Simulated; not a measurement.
# Si (Fd-3m): V_Si, q = −2, part 2 of 2

Aim: the structure, spin and electronic states of V_Si in Si (Fd-3m) with charge −2. The model is a cell of 54 host atoms with 1 Si taken out.

Plane-wave PAW DFT, PBEsol; relaxation and single points of a defect supercell at fixed charge in a uniform background.

So far: Set-up; Geometry, PBEsol.

**3. Single point**

Level of this step: plane-wave PAW DFT, PBEsol; single point of a charged defect supercell on the structure relaxed with PBEsol.

The relaxed structure is kept and the sampling changed to a 2×2×2 shifted mesh. This run also reports how far each state near the gap is spread, and the spin density at the nuclei.

The sampling is now a 2×2×2 shifted mesh.

Contents of qm2_M2.point/input.yaml:

```yaml
crystal:
  checkpoint: "../qm2_M2.relax.run"
  host: checkpoint
total_charge: -2
basis:
  ecutwfc: 420
  xc_grid: 2
hamiltonian:
  xc: pbesol
kpoints:
  mp_grid: { grid: [2, 2, 2], shift: [0.5, 0.5, 0.5] }
magnetization:
  spin_polarized: true
  initial_magnetization: 2
  spin_locking: { lock_magnetization: hard }
scf:
  occupations: { method: fermi_dirac, width: 0.01 }
  max_iter: 60
output:
  forces: true
  eigenvalues: true
  charged_corrections:
    epsilon: 13.29
    static_epsilon: 13.29
    defect_position: [0.5, 0.5, 0.5]
  eigenstates: { localisation: true }
  populations: true
  efg: {}
checkpoint:
  read: "../qm2_M2.relax.run"
  write: "../qm2_M2.point.run"
  compress: false
  write_wavefunctions: false
  write_every: 100000
```

Started as:

```console
$ dft run input.yaml --threads 4 --pin off --max-ram 6594MiB --backend cpu --events-out ev --progress --plain --runs-dir out
```

Numbers of over 12 decimals in the logs are rounded to 6 here.

What it wrote:

```text
[...]
crystal.checkpoint: the structure is that of <dir>, a `relax` run, at its step 24: its result, under pbesol at a charge of -2 e; 53 atoms read, 0 with a starting moment; crystal.structure_sha256 for this input is
[...]
Crystal: 53 atoms, lattice volume = 1082.920 Å³
Basis set: ecut = 420 eV, 21187 PW (Γ), exchange–correlation on 160×160×160 points (8 copies of the dense FFT grid, shifted against one another)
Bands: 161, of which v1, the nominal top of the filled ones, is band 107 counted from 1 (106 counted from 0)
Symmetry: 1 space group operations
[...]
k-points: 4 of 8 (time reversal used)
[...]
Starting moments: Σ|m| = 2 μB on 53 of 53 sites; this step starts from the density that it was given
[...]
SCF iter  13: F=-32921.271740 eV  HF=-32921.271740 eV  |F-HF|=4.95e-10  |Δ(HF+E_count)|=   1.11e-9  Δρ=8.17e-8 (↑8.17e-8 ↓7.43e-8)  dr2=1.01e-9  dr2_m=1.96e-11  M=2.000 μB ∫|m|=2.016 μB  ethr=1.89e-12  ⟨swp⟩=3.0  Hψ=2100  notcnv=0
SCF 1 converged in 13 iterations: F = -32921.271740 eV  dr2 = 1.01e-9
[...]
SCF converged after 13 iterations
Stability checked in part: among states of this total moment the steps that led to this state did not find it unstable. No probe was made; neither looks for a lower state of another moment (fixed_total_moment; see scf.lower_state_search)
Magnetization: 2.0000 μB (108.0000 up, 106.0000 down)
Absolute magnetization: 2.0158 μB (∫|ρ↑−ρ↓|, with the PAW one-centre terms)
[...]
Per-site moments (μB) at R_I (Å): [(0.00362139, 0.968165), (0.00335188, 0.967524), (0.00576997, 0.964680), [... 50 left out ...]
Free energy (F): -32921.271740 eV
[...]
Internal energy: -32921.266059 eV  (E = F + TS)
E sigma→0 (E₀):  -32921.268899 eV
Entropy (-TS):   -0.005681 eV (-0.107 meV/atom)
Fermi energy:    6.597519 (↑ 6.709061, ↓ 6.323602) eV
[...]
--- Forces (eV/Å), atoms counted from 1 ---
  atom   1  Si     0.00528470     0.03959941     0.00349453
  atom   2  Si    -0.10675652     0.03639551    -0.10383799
  [... 6 atoms left out ...]
  atom   9  Si    -0.46325349     0.52091678     0.33490461
  [... 2 atoms left out ...]
  atom  12  Si     0.02672348    -0.29875089     0.09857130
  [... 3 atoms left out ...]
  atom  16  Si     0.13670453    -0.19755854    -0.26641660
  [... 4 atoms left out ...]
  atom  21  Si     0.56707817    -0.47922029     0.55865215
  [... 3 atoms left out ...]
  atom  25  Si     0.33488736     0.52189013    -0.46751448
  [... 1 atom left out ...]
  atom  27  Si    -0.48082721    -0.24868973    -0.48340465
  [... 1 atom left out ...]
  atom  29  Si     0.06980735    -0.09842744     0.27818669
  [... 1 atom left out ...]
  atom  31  Si    -0.26540794    -0.21072704     0.14296742
  [... 1 atom left out ...]
  atom  33  Si     0.20314777     0.28451957     0.20564955
  [... 11 atoms left out ...]
  atom  45  Si     0.28176014    -0.09388590     0.06995653
  [... 8 atoms left out ...]
  max |Σ_I F_I| component: 3.20e-7 eV/Å
--- PAW observables at the nuclei: V_zz in 10²¹ V/m², potentials from the cell's mean, atoms counted from 1 ---
  [... 16 lines on atoms farther from the defect left out ...]
  atom   9  Si V_zz =    +3.390528   η = 0.2956   by run symmetry: allowed
            electrostatic potential = -1358.297602 V   contact ρ = 12764.375004 e/Å³   contact ρ_s (e/Å³): all electrons +0.522114, valence +0.531551
  [... 4 lines on atoms farther from the defect left out ...]
  atom  12  Si V_zz =    -0.691255   η = 0.9882   by run symmetry: allowed
[...]
atom  16  Si V_zz =    -0.664979   η = 0.3399   by run symmetry: allowed
[...]
atom  21  Si V_zz =    +0.843725   η = 0.0889   by run symmetry: allowed
[...]
atom  25  Si V_zz =    +3.414300   η = 0.2992   by run symmetry: allowed
[...]
atom  27  Si V_zz =    +3.417851   η = 0.2820   by run symmetry: allowed
[...]
atom  29  Si V_zz =    +0.708585   η = 0.6695   by run symmetry: allowed
[...]
atom  31  Si V_zz =    -0.666628   η = 0.3470   by run symmetry: allowed
[...]
atom  33  Si V_zz =    -0.585416   η = 0.1711   by run symmetry: allowed
[...]
atom  45  Si V_zz =    +0.709103   η = 0.6683   by run symmetry: allowed
[...]
--- Charged-cell corrections in eV (Makov–Payne, q = -2.000 e, ε = 13.290) ---
[...]
E_corr1          = +0.609487  (monopole, q²α_M/2εL)
[...]
--- Band table (eV; the first three rows and the last of 8) ---
[...]
[... further k-points left out ...]
--- Löwdin populations: 53 sites ---
  site symbol       q [e]    m [muB]
     0     Si      3.9883     0.0125
     1     Si      3.9888     0.0124
  [... 6 atoms left out ...]
     8     Si      4.0889     0.1745
  [... 2 atoms left out ...]
    11     Si      3.9827     0.0147
  [... 3 atoms left out ...]
    15     Si      4.0055     0.0231
  [... 4 atoms left out ...]
    20     Si      4.0466     0.0930
  [... 3 atoms left out ...]
    24     Si      4.0881     0.1718
  [... 1 atom left out ...]
    26     Si      4.0856     0.3663
  [... 1 atom left out ...]
    28     Si      3.9820     0.0235
  [... 1 atom left out ...]
    30     Si      4.0065     0.0234
  [... 1 atom left out ...]
    32     Si      4.0072     0.0309
  [... 11 atoms left out ...]
    44     Si      3.9822     0.0236
  [... 8 atoms left out ...]
  spilling = 0.010652 (of n_electrons = 214.000000)
```

Wall time 2 min (4 threads of Arm Neoverse V2, shared host); peak memory 3.7 GiB.

The column dr2 measures how far the density is from self-consistency, as an energy; F and HF (Harris–Foulkes) agree once it is small.

Under PBEsol at a 2×2×2 shifted mesh the largest force component on this structure is 0.57 eV/Å, so it isn't at rest in these settings.

States next to the filling edge at the first k-point, on the run's own zero (eigenstates.tsv). The participation number counts the atoms that a state is spread over, of 53; bands count from 0.

| spin | band | energy (eV) | occupation | participation | largest share on | share |
| --- | --- | --- | --- | --- | --- | --- |
| down | 100 | 5.060 | 1.00 | 18.1 | Si9 | 0.13 |
| down | 101 | 5.220 | 1.00 | 29.1 | Si27 | 0.08 |
| down | 102 | 5.249 | 1.00 | 26.7 | Si24 | 0.08 |
| down | 103 | 5.559 | 1.00 | 48.2 | Si21 | 0.04 |
| down | 104 | 5.571 | 1.00 | 47.3 | Si30 | 0.03 |
| down | 105 | 6.072 | 1.00 | 21.8 | Si21 | 0.16 |
| down | 106 | 6.689 | 0.00 | 22.3 | Si27 | 0.16 |
| down | 107 | 6.711 | 0.00 | 50.3 | Si40 | 0.03 |
| down | 108 | 6.769 | 0.00 | 48.8 | Si21 | 0.04 |
| down | 109 | 6.877 | 0.00 | 34.5 | Si27 | 0.10 |
| down | 110 | 6.965 | 0.00 | 43.0 | Si3 | 0.03 |
| up | 102 | 5.215 | 1.00 | 26.9 | Si24 | 0.08 |
| up | 103 | 5.533 | 1.00 | 47.9 | Si21 | 0.04 |
| up | 104 | 5.537 | 1.00 | 46.9 | Si30 | 0.03 |
| up | 105 | 5.962 | 1.00 | 20.1 | Si21 | 0.17 |
| up | 106 | 6.478 | 1.00 | 11.2 | Si27 | 0.25 |
| up | 107 | 6.656 | 0.99 | 50.3 | Si40 | 0.03 |
| up | 108 | 6.719 | 0.26 | 48.9 | Si21 | 0.03 |
| up | 109 | 6.795 | 0.00 | 47.2 | Si27 | 0.04 |
| up | 110 | 6.915 | 0.00 | 44.7 | Si19 | 0.03 |
| up | 111 | 6.970 | 0.00 | 43.0 | Si8 | 0.04 |
| up | 112 | 6.998 | 0.00 | 13.9 | Si25 | 0.17 |

Löwdin populations of the atoms near the centre, and their excess over far atoms of the same element, which can also hold differences between inequivalent host sites (the log counts sites from 0):

| atom | distance from the centre (Å) | electrons | excess |
| --- | --- | --- | --- |
| Si9 | 2.49 | 4.089 | 0.103 |
| Si25 | 2.49 | 4.088 | 0.103 |
| Si27 | 2.50 | 4.086 | 0.100 |
| Si21 | 3.65 | 4.047 | 0.061 |
| Si16 | 3.83 | 4.006 | 0.020 |
| Si31 | 3.84 | 4.006 | 0.021 |
| Si33 | 3.84 | 4.007 | 0.022 |
| Si29 | 3.84 | 3.982 | -0.004 |

The largest moments in the atoms' spheres: Si27 0.11, Si9 0.05, Si25 0.05, Si21 0.04, Si44 0.02, Si28 0.02 μB.

Contact couplings A = (2/3) μ0 ge μB gN μN ρs / (2S h), for each element's most abundant magnetic isotope:

| atom | isotope | distance from the centre (Å) | contact spin density (e/Å³) | A (MHz) |
| --- | --- | --- | --- | --- |
| Si27 | 29Si | 2.50 | 1.19 | -78.3 |
| Si21 | 29Si | 3.65 | 0.922 | -60.7 |
| Si9 | 29Si | 2.49 | 0.522 | -34.4 |
| Si25 | 29Si | 2.49 | 0.511 | -33.6 |
| Si44 | 29Si | 5.93 | 0.409 | -27.0 |
| Si28 | 29Si | 5.93 | 0.409 | -27.0 |
| Si22 | 29Si | 3.88 | 0.344 | -22.6 |
| Si46 | 29Si | 5.93 | 0.323 | -21.3 |
| Si32 | 29Si | 5.88 | 0.237 | -15.6 |
| Si10 | 29Si | 3.85 | 0.236 | -15.5 |

From the caveats of place-levels on the PBEsol run of this state at a 2×2×2 shifted mesh, each cut to its opening words:

- charge −2 (2 μB): how wide its charge is, is not read beside other atoms or cores, and a band state would take no correction
- charge −2 (2 μB): its alignment with the host at atomic sites is doubtful: the mean over the far sites moves by +0.0710 eV from their farther parts to their nearer, more than [...]
- charge −2 (2 μB): its moments are held at its close (magnetization.spin_locking), by a field of 0.112 eV a Bohr magneton, and its energy and levels are of the state that this [...]

**4. What came out**

| Property | Result |
| --- | --- |
| charge | −2 |
| total moment | 2.00 μB, locked in the input |
| energy over the lowest state of this charge, uncorrected | 0.19 eV |
| energy gained in the first finished relaxation of this state as set up | 1.63 eV, from the randomly displaced start |
| largest displacement from the ideal sites | 1.30 Å |
| atoms nearest to the centre | Si 2.49, Si 2.49, Si 2.50, Si 3.65, Si 3.83, Si 3.84, Si 3.84, Si 3.84, Si 3.85, Si 3.85, Si 3.85, Si 3.85, Si 3.85, Si 3.88 Å |
| states at the filling edge | filled in part |

At charge −2 the cell relaxes by 1.63 eV from its start (a figure that depends in part on that start) in its first finished relaxation; after the last one (PBEsol) atoms stand up to 1.30 Å from the ideal sites. place-levels (PBEsol) holds charge −2 at 0 μB (lowest) and 2 μB (0.20 eV over the lowest), and puts (−1/−2) at 0.99 eV (with band filling) above the valence top, with a gap of 0.46 eV. Another run of this charge, with another spin or start, lies 0.19 eV lower under PBEsol at a 2×2×2 shifted mesh, a margin that sampling or further relaxation can turn. The energy fell by 1.632 eV from the randomly displaced start; against the sites as typed, Si21 ends farthest off, by 1.30 Å. Under PBEsol at a 2×2×2 shifted mesh, some levels at the filling edge are filled in part, under a smearing of 0.01 eV. Under PBEsol the spin or a carrier reads as spread out; as far as it is, those hyperfine couplings shrink as the cell grows and aren't those of a centre alone. Keep in mind: PBEsol makes the gap too small and tends to spread out bound carriers; force components of up to 0.57 eV/Å remain in a run at the final settings.

[Logs are printed without paths, hosts, clocks, repeated set-up lines and the standing remarks that a program may print on its own settings, such as how far it seeks lower states.]

[Hosts, paths, dates, database ids (printed as entryN), source tags and the programs' standing remarks are cut or masked in the printed files.]

[A defect's name tells the site on which it was built; relaxed atoms can leave that site.]

[For some hosts the program warned that the k-mesh of the response run may be too coarse for force constants and the static dielectric constant; such warnings are not shown here.]
